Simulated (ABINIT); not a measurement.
# Converging GW for AlN (P6_3/mmc) in ABINIT, part 2 of 2

Aim: raise bands and screening cutoff together for AlN (P6_3/mmc) and follow gap and time.

ABINIT 10.8.3; LDA and many-body steps on it, plane waves. Known limits of the many-body steps: not at the basis limit; coarse k mesh.

So far. Step 3 (Screening, 3×3×4 mesh, 208 bands, screening to 203.5 eV): Local fields lower ε∞ by 9 %. On a Γ-centred mesh this coarse the value itself is usually too large, while a short band sum pulls it down. Step 4 (208 bands, 203.5 eV): The gap on the mesh goes from 3.30 eV to 4.62 eV, a correction of +1.32 eV.

## 6. 312 bands, 269.4 eV

This step: G0W0 on LDA, plane waves, norm-conserving pseudopotentials.

Input file run.abi:

```
acell 3*1.0 Angstrom
rprim 
  3.312115741816 -0.000000000004 0.000000000000
  -1.656057870905 2.868376372688 0.000000000000
  0.000000000000 0.000000000000 4.187563000000
ntypat 2
znucl 13 7
natom 4
typat 1 1 2 2
xred 
  0.333333333333 0.666666666667 0.750000000000
  0.666666666667 0.333333333333 0.250000000000
  0.333333333333 0.666666666667 0.250000000000
  0.666666666667 0.333333333333 0.750000000000
pp_dirpath "pseudos"
pseudos "Al.upf, N.upf"
ecut 36
ngkpt 3 3 4
nshiftk 1
shiftk 0 0 0
kptopt 1
chksymbreak 0
istwfk *1
occopt 1
irdwfk 1
optdriver 4
nband 312
gwcalctyp 0
ecutsigx 36
symsigma 1
nkptgw 2
kptgw 
  0.0000000000 0.0000000000 0.0000000000
  0.0000000000 0.0000000000 0.5000000000
bdgw 
  6 10
  5 10
ecuteps 9.9
irdscr 1
ppmodel 1
indata_prefix "in"
outdata_prefix "out"
tmpdata_prefix "tmp"
```

Started as:

```bash
> OMP_NUM_THREADS=1 mpirun -n 4 abinit run.abi > log
```

The program printed:

```text
.Version 10.8.3 of ABINIT. v10.8.2 released Aug 2026.

 Symmetries : space group P6_3/m m c (#194); Bravais hP (primitive hexag.)
[... echo of the input left out ...]
== DATASET  1 ==================================================================
-   mpi_nproc: 4, omp_nthreads: 1 (-1 if OMP is not activated)

--- !DatasetInfo
iteration_state: {dtset: 1, }
dimensions: {natom: 4, nkpt: 9, mband: 312, nsppol: 1, nspinor: 1, nspden: 1, mpw: 2799, }
cutoff_energies: {ecut:  36.0, pawecutdg:  -1.0, }
electrons: {nelect:   1.60000000E+01, charge:   0.00000000E+00, occopt:   1.00000000E+00, tsmear:   1.00000000E-02, }

 SIGMA: Calculation of the GW corrections

 Based on a program developped by R.W. Godby, V. Olevano, G. Onida, and L. Reining.
 Incorporated in ABINIT by V. Olevano, G.-M. Rignanese, and M. Torrent.
.Using double precision arithmetic ; gwpc =  8

[... cell and pseudopotentials left out ...]
--------------------------------------------------------------------------------

 ==== K-mesh for the wavefunctions ====
 Number of points in the irreducible wedge :     9
[... list of points left out ...]
 Together with 24 symmetry operations and time-reversal symmetry
 yields    36 points in the full Brillouin Zone.

 ==== Q-mesh for screening function ====
 Number of points in the irreducible wedge :     9
[... list of points left out ...]
 Together with 24 symmetry operations and time-reversal symmetry
 yields    36 points in the full Brillouin Zone.

 vcoul_init : cutoff-mode = AUXILIARY_FUNCTION
 q-points for optical limit:   1
     1)      0.000010    0.000020    0.000030
 setmesh: FFT mesh size selected  =    36x   36x   48
          total number of points  =        62208

 Number of electrons calculated from density =   16.0000; Expected =   16.0000
[...]
number of omega for Sigma on real axis              0
 max omega for Sigma on real axis  [eV]           0.00
 zcut for avoiding poles [eV]                     0.10

 EPSILON^-1 parameters (SCR file):
 dimension of the eps^-1 matrix on file            413
 dimension of the eps^-1 matrix used               413
 number of plane-waves for wavefunctions          2763
 number of bands                                   312
 number of q-points in IBZ                           9
 number of frequencies                               2
 number of real frequencies                          1
 number of imag frequencies                          1

 matrix elements of self-energy operator (all in [eV])

 Perturbative Calculation

--- !SelfEnergy_ee
iteration_state: {dtset: 1, }
kpoint     : [   0.000,    0.000,    0.000, ]
spin       : 1
KS_gap     :    3.298
QP_gap     :    4.654
Delta_QP_KS:    1.356
data: !SigmaeeData |
     Band     E0 <VxcDFT>   SigX SigC(E0)      Z dSigC/dE  Sig(E)    E-E0       E
        6   5.877 -16.549 -20.488   2.815   0.789  -0.267 -17.436  -0.887   4.989
        7   5.877 -16.549 -20.488   2.815   0.789  -0.267 -17.436  -0.887   4.989
        8   7.479 -17.370 -20.617   2.345   0.792  -0.262 -18.084  -0.714   6.765
[...]
--- !SelfEnergy_ee
iteration_state: {dtset: 1, }
kpoint     : [   0.000,    0.000,    0.500, ]
spin       : 1
KS_gap     :    8.060
QP_gap     :    9.853
Delta_QP_KS:    1.794
data: !SigmaeeData |
     Band     E0 <VxcDFT>   SigX SigC(E0)      Z dSigC/dE  Sig(E)    E-E0       E
[...]
9  13.065 -12.225  -6.839  -4.374   0.816  -0.226 -11.399   0.826  13.891
       10  13.065 -12.225  -6.839  -4.374   0.816  -0.226 -11.399   0.826  13.891

== END DATASET(S) ==============================================================
================================================================================

 -outvars: echo values of variables after computation  --------
           etotal      0.0000000000E+00
            nband         312
             nkpt           9
          spgroup         194
 [... the other variables as echoed above ...]

 Calculation completed.
```

Wall time 52 s (4 MPI ranks of Arm Neoverse V2, shared host); peak memory 1.7 GiB.

Numbers from this step:

```yaml
g0w0_gap_on_the_points_computed: 4.654 eV
starting_gap_on_the_mesh: 3.298 eV
k_of_the_valence_top: 0, 0, 0
k_of_the_conduction_bottom: 0, 0, 0
z_at_the_valence_top: 0.792
z_at_the_conduction_bottom: 0.818
least_direct_g0w0_gap_on_the_computed_points: 4.654 eV
```

Against G0W0 in ABINIT (3×3×4 mesh, 208 bands, screening to 203.5 eV, Godby-Needs plasmon pole), the gap moves by +0.034 eV.

## 7. Screening, 3×3×4 mesh, 477 bands, screening to 359.2 eV

This step: RPA screening on LDA, plane waves, norm-conserving pseudopotentials.

run.abi, as its differences from that of step 6:

```diff
@@ -25,17 +25,8 @@
 irdwfk 1
-optdriver 4
-nband 312
-gwcalctyp 0
-ecutsigx 36
-symsigma 1
-nkptgw 2
-kptgw 
-  0.0000000000 0.0000000000 0.0000000000
-  0.0000000000 0.0000000000 0.5000000000
-bdgw 
-  6 10
-  5 10
-ecuteps 9.9
-irdscr 1
-ppmodel 1
+optdriver 3
+nband 477
+ecuteps 13.2
+inclvkb 2
+awtr 1
+symchi 1
 indata_prefix "in"
```

The program printed:

```text
.Version 10.8.3 of ABINIT. v10.8.2 released Aug 2026.

 Symmetries : space group P6_3/m m c (#194); Bravais hP (primitive hexag.)
[... echo of the input left out ...]
== DATASET  1 ==================================================================
-   mpi_nproc: 4, omp_nthreads: 1 (-1 if OMP is not activated)

--- !DatasetInfo
iteration_state: {dtset: 1, }
dimensions: {natom: 4, nkpt: 9, mband: 477, nsppol: 1, nspinor: 1, nspden: 1, mpw: 2799, }
cutoff_energies: {ecut:  36.0, pawecutdg:  -1.0, }
[...]
--------------------------------------------------------------------------------
[... chi0 elements left out ...]
 For q-point:  0.000010 0.000020 0.000030
  dielectric constant =   4.7326
  dielectric constant without local fields =   5.2137

  Average fulfillment of the sum rule on Im[epsilon] for q-point    1 :     97.73  [%]
[... wings left out ...]
  q-point number  2        q = ( 0.333333, 0.000000, 0.000000) [r.l.u.]
--------------------------------------------------------------------------------
[... chi0 elements left out ...]
  Average fulfillment of the sum rule on Im[epsilon] for q-point    2 :     98.57  [%]

 [... 7 further q-points ...]
```

Elapsed: 2.3 min, on 4 MPI ranks; peak memory 2 GiB.

This step gave:

```
ε∞ with local fields, on this mesh, along the program's q direction : 4.733
the same without local fields                                       : 5.214
plasma frequency                                                    : 23.55 eV
plane waves in the screening matrix                                 : 613
```

## 8. 477 bands, 359.2 eV

This step: G0W0 on LDA, plane waves, norm-conserving pseudopotentials.

run.abi, as its differences from that of step 7:

```diff
@@ -25,8 +25,17 @@
 irdwfk 1
-optdriver 3
+optdriver 4
 nband 477
+gwcalctyp 0
+ecutsigx 36
+symsigma 1
+nkptgw 2
+kptgw 
+  0.0000000000 0.0000000000 0.0000000000
+  0.0000000000 0.0000000000 0.5000000000
+bdgw 
+  6 10
+  5 10
 ecuteps 13.2
-inclvkb 2
-awtr 1
-symchi 1
+irdscr 1
+ppmodel 1
 indata_prefix "in"
```

The program printed:

```text
.Version 10.8.3 of ABINIT. v10.8.2 released Aug 2026.

 Symmetries : space group P6_3/m m c (#194); Bravais hP (primitive hexag.)
[... echo of the input left out ...]
== DATASET  1 ==================================================================
-   mpi_nproc: 4, omp_nthreads: 1 (-1 if OMP is not activated)

--- !DatasetInfo
iteration_state: {dtset: 1, }
dimensions: {natom: 4, nkpt: 9, mband: 477, nsppol: 1, nspinor: 1, nspden: 1, mpw: 2799, }
cutoff_energies: {ecut:  36.0, pawecutdg:  -1.0, }
[...]
Band     E0 <VxcDFT>   SigX SigC(E0)      Z dSigC/dE  Sig(E)    E-E0       E
[...]
9  13.065 -12.225  -6.839  -4.426   0.815  -0.226 -11.442   0.783  13.849
       10  13.065 -12.225  -6.839  -4.426   0.815  -0.226 -11.442   0.783  13.849

== END DATASET(S) ==============================================================
================================================================================

 -outvars: echo values of variables after computation  --------
           etotal      0.0000000000E+00
            nband         477
             nkpt           9
          spgroup         194
 [... the other variables as echoed above ...]

 Calculation completed.
```

Run time: 2.8 min. Hardware: 4 MPI ranks; peak memory 2.7 GiB.

Numbers from this step:

```
G0W0 gap on the points computed              : 4.678 eV
starting gap on the mesh                     : 3.298 eV
k of the valence top                         : 0, 0, 0
k of the conduction bottom                   : 0, 0, 0
least direct G0W0 gap on the computed points : 4.678 eV
```

Against G0W0 in ABINIT (3×3×4 mesh, 312 bands, screening to 269.4 eV, Godby-Needs plasmon pole), the gap moves by +0.024 eV.

## 9. Screening, 3×3×4 mesh, 703 bands, screening to 466.9 eV

This step: RPA screening on LDA, plane waves, norm-conserving pseudopotentials.

run.abi, as its differences from that of step 8:

```diff
@@ -25,17 +25,8 @@
 irdwfk 1
-optdriver 4
-nband 477
-gwcalctyp 0
-ecutsigx 36
-symsigma 1
-nkptgw 2
-kptgw 
-  0.0000000000 0.0000000000 0.0000000000
-  0.0000000000 0.0000000000 0.5000000000
-bdgw 
-  6 10
-  5 10
-ecuteps 13.2
-irdscr 1
-ppmodel 1
+optdriver 3
+nband 703
+ecuteps 17.16
+inclvkb 2
+awtr 1
+symchi 1
 indata_prefix "in"
```

The program printed:

```text
.Version 10.8.3 of ABINIT. v10.8.2 released Aug 2026.

 Symmetries : space group P6_3/m m c (#194); Bravais hP (primitive hexag.)
[... echo of the input left out ...]
== DATASET  1 ==================================================================
-   mpi_nproc: 4, omp_nthreads: 1 (-1 if OMP is not activated)

--- !DatasetInfo
iteration_state: {dtset: 1, }
dimensions: {natom: 4, nkpt: 9, mband: 703, nsppol: 1, nspinor: 1, nspden: 1, mpw: 2799, }
cutoff_energies: {ecut:  36.0, pawecutdg:  -1.0, }
[...]
--------------------------------------------------------------------------------
[... chi0 elements left out ...]
 For q-point:  0.000010 0.000020 0.000030
  dielectric constant =   4.7325
  dielectric constant without local fields =   5.2138

  Average fulfillment of the sum rule on Im[epsilon] for q-point    1 :     99.10  [%]
[... wings left out ...]
  q-point number  2        q = ( 0.333333, 0.000000, 0.000000) [r.l.u.]
--------------------------------------------------------------------------------
[... chi0 elements left out ...]
  Average fulfillment of the sum rule on Im[epsilon] for q-point    2 :     99.61  [%]

 [... 7 further q-points ...]
```

The job ended after 6.3 min (4 MPI ranks; peak memory 3.3 GiB; 25 min of CPU time).

Numbers from this step:

- ε∞ with local fields, on this mesh, along the program's q direction: 4.732
- the same without local fields: 5.214
- plasma frequency: 23.55 eV
- plane waves in the screening matrix: 921

## 10. 703 bands, 466.9 eV

This step: G0W0 on LDA, plane waves, norm-conserving pseudopotentials.

run.abi, as its differences from that of step 9:

```diff
@@ -25,8 +25,17 @@
 irdwfk 1
-optdriver 3
+optdriver 4
 nband 703
+gwcalctyp 0
+ecutsigx 36
+symsigma 1
+nkptgw 2
+kptgw 
+  0.0000000000 0.0000000000 0.0000000000
+  0.0000000000 0.0000000000 0.5000000000
+bdgw 
+  6 10
+  5 10
 ecuteps 17.16
-inclvkb 2
-awtr 1
-symchi 1
+irdscr 1
+ppmodel 1
 indata_prefix "in"
```

The program printed:

```text
.Version 10.8.3 of ABINIT. v10.8.2 released Aug 2026.

 Symmetries : space group P6_3/m m c (#194); Bravais hP (primitive hexag.)
[... echo of the input left out ...]
== DATASET  1 ==================================================================
-   mpi_nproc: 4, omp_nthreads: 1 (-1 if OMP is not activated)

--- !DatasetInfo
iteration_state: {dtset: 1, }
dimensions: {natom: 4, nkpt: 9, mband: 703, nsppol: 1, nspinor: 1, nspden: 1, mpw: 2799, }
cutoff_energies: {ecut:  36.0, pawecutdg:  -1.0, }
[...]
Band     E0 <VxcDFT>   SigX SigC(E0)      Z dSigC/dE  Sig(E)    E-E0       E
[...]
9  13.065 -12.225  -6.839  -4.456   0.815  -0.226 -11.467   0.758  13.824
       10  13.065 -12.225  -6.839  -4.456   0.815  -0.226 -11.467   0.758  13.824

== END DATASET(S) ==============================================================
================================================================================

 -outvars: echo values of variables after computation  --------
           etotal      0.0000000000E+00
            nband         703
             nkpt           9
          spgroup         194
 [... the other variables as echoed above ...]

 Calculation completed.
```

It took 9.1 min on 4 MPI ranks; peak memory 4.9 GiB.

Numbers from this step:

```
G0W0 gap on the points computed              : 4.695 eV
starting gap on the mesh                     : 3.298 eV
k of the valence top                         : 0, 0, 0
k of the conduction bottom                   : 0, 0, 0
least direct G0W0 gap on the computed points : 4.695 eV
```

Against G0W0 in ABINIT (3×3×4 mesh, 477 bands, screening to 359.2 eV, Godby-Needs plasmon pole), the gap moves by +0.017 eV.

## 11. Screening, 3×3×4 mesh, 1018 bands, screening to 598.7 eV

This step: RPA screening on LDA, plane waves, norm-conserving pseudopotentials.

run.abi, as its differences from that of step 10:

```diff
@@ -25,17 +25,8 @@
 irdwfk 1
-optdriver 4
-nband 703
-gwcalctyp 0
-ecutsigx 36
-symsigma 1
-nkptgw 2
-kptgw 
-  0.0000000000 0.0000000000 0.0000000000
-  0.0000000000 0.0000000000 0.5000000000
-bdgw 
-  6 10
-  5 10
-ecuteps 17.16
-irdscr 1
-ppmodel 1
+optdriver 3
+nband 1018
+ecuteps 22
+inclvkb 2
+awtr 1
+symchi 1
 indata_prefix "in"
```

The program printed:

```text
.Version 10.8.3 of ABINIT. v10.8.2 released Aug 2026.

 Symmetries : space group P6_3/m m c (#194); Bravais hP (primitive hexag.)
[... echo of the input left out ...]
== DATASET  1 ==================================================================
-   mpi_nproc: 4, omp_nthreads: 1 (-1 if OMP is not activated)

--- !DatasetInfo
iteration_state: {dtset: 1, }
dimensions: {natom: 4, nkpt: 9, mband: 1018, nsppol: 1, nspinor: 1, nspden: 1, mpw: 2799, }
cutoff_energies: {ecut:  36.0, pawecutdg:  -1.0, }
[...]
--------------------------------------------------------------------------------
[... chi0 elements left out ...]
 For q-point:  0.000010 0.000020 0.000030
  dielectric constant =   4.7325
  dielectric constant without local fields =   5.2138

  Average fulfillment of the sum rule on Im[epsilon] for q-point    1 :     99.93  [%]
[... wings left out ...]
  q-point number  2        q = ( 0.333333, 0.000000, 0.000000) [r.l.u.]
--------------------------------------------------------------------------------
[... chi0 elements left out ...]
  Average fulfillment of the sum rule on Im[epsilon] for q-point    2 :    100.27  [%]

 [... 7 further q-points ...]
```

Elapsed: 19 min, on 4 MPI ranks; peak memory 5.5 GiB; 78 min of CPU time.

This step gave:

```yaml
eps_infinity_with_local_fields_on_this_mesh_along_the_program_s_q_direction: 4.732
the_same_without_local_fields: 5.214
plasma_frequency: 23.55 eV
plane_waves_in_the_screening_matrix: 1349
```

## 12. 1018 bands, 598.7 eV

This step: G0W0 on LDA, plane waves, norm-conserving pseudopotentials.

run.abi, as its differences from that of step 11:

```diff
@@ -25,8 +25,17 @@
 irdwfk 1
-optdriver 3
+optdriver 4
 nband 1018
+gwcalctyp 0
+ecutsigx 36
+symsigma 1
+nkptgw 2
+kptgw 
+  0.0000000000 0.0000000000 0.0000000000
+  0.0000000000 0.0000000000 0.5000000000
+bdgw 
+  6 10
+  5 10
 ecuteps 22
-inclvkb 2
-awtr 1
-symchi 1
+irdscr 1
+ppmodel 1
 indata_prefix "in"
```

The program printed:

```text
.Version 10.8.3 of ABINIT. v10.8.2 released Aug 2026.

 Symmetries : space group P6_3/m m c (#194); Bravais hP (primitive hexag.)
[... echo of the input left out ...]
== DATASET  1 ==================================================================
-   mpi_nproc: 4, omp_nthreads: 1 (-1 if OMP is not activated)

--- !DatasetInfo
iteration_state: {dtset: 1, }
dimensions: {natom: 4, nkpt: 9, mband: 1018, nsppol: 1, nspinor: 1, nspden: 1, mpw: 2799, }
cutoff_energies: {ecut:  36.0, pawecutdg:  -1.0, }
[...]
Band     E0 <VxcDFT>   SigX SigC(E0)      Z dSigC/dE  Sig(E)    E-E0       E
[...]
9  13.065 -12.225  -6.839  -4.473   0.815  -0.227 -11.481   0.744  13.809
       10  13.065 -12.225  -6.839  -4.473   0.815  -0.227 -11.481   0.744  13.809

== END DATASET(S) ==============================================================
================================================================================

 -outvars: echo values of variables after computation  --------
           etotal      0.0000000000E+00
            nband        1018
             nkpt           9
          spgroup         194
 [... the other variables as echoed above ...]

 Calculation completed.
```

Elapsed: 28 min, on 4 MPI ranks; peak memory 8.9 GiB; 1.8 h of CPU time.

Numbers from this step:

```
G0W0 gap on the points computed              : 4.706 eV
starting gap on the mesh                     : 3.298 eV
k of the valence top                         : 0, 0, 0
k of the conduction bottom                   : 0, 0, 0
least direct G0W0 gap on the computed points : 4.706 eV
```

Against G0W0 in ABINIT (3×3×4 mesh, 703 bands, screening to 466.9 eV, Godby-Needs plasmon pole), the gap moves by +0.011 eV.

## 13. Side by side

Times are wall times on 4 MPI ranks of Arm Neoverse V2, shared host, good to a factor of about two. A run's time includes the screening step that it read.

```tsv
run	mesh	bands	screening cutoff (eV)	DFT gap (eV)	gap on the mesh (eV)	direct (eV)	ε∞ used	time
208 bands, 203.5 eV	3×3×4	208	203.5	3.298	4.620	4.620	4.74	36 s
312 bands, 269.4 eV	3×3×4	312	269.4	3.298	4.654	4.654	4.73	1.8 min
477 bands, 359.2 eV	3×3×4	477	359.2	3.298	4.678	4.678	4.73	5.1 min
703 bands, 466.9 eV	3×3×4	703	466.9	3.298	4.695	4.695	4.73	15 min
1018 bands, 598.7 eV	3×3×4	1018	598.7	3.298	4.706	4.706	4.73	47 min
```

## 14. What came out

| Item | Value |
| --- | --- |
| 208 bands, 203.5 eV | 4.620 eV |
| 312 bands, 269.4 eV | 4.654 eV |
| 477 bands, 359.2 eV | 4.678 eV |
| 703 bands, 466.9 eV | 4.695 eV |
| 1018 bands, 598.7 eV | 4.706 eV |
| known limits | not at the basis limit; coarse k mesh |

**Reading.** From the first rung to the last the gap moves by +0.09 eV for 78 times the time. In the G0W0 runs levels were corrected at 2 k points alone, so a gap called «on the mesh» is the least over those, and an edge elsewhere would be missed. The 3×3×4 mesh is coarse for this cell, which bears on the long-range parts of exchange and screening.

[Paths, hosts, dates, memory and timing lines, banners, echoed tables and standing remarks are left out of the program output.]

[Logs are printed without paths, hosts, clocks, repeated set-up lines and the standing remarks that a program may print on its own settings, such as how far it seeks lower states.]

[Runs of the session that timed out or met a known fault of the program may be left out.]

[Hosts, paths, dates, database ids (printed as entryN), source tags and the programs' standing remarks are cut or masked in the printed files.]

[G0W0 gaps are taken among the corrected bands and points alone; a level outside them can change the order at an edge.]

[Where the unnamed code stands beside ABINIT at settings called matched, ABINIT's density can come from a denser mesh and the files from another edition; pairs whose starting gaps differed by over 0.03 eV were left out, so agreement reads better than it is.]
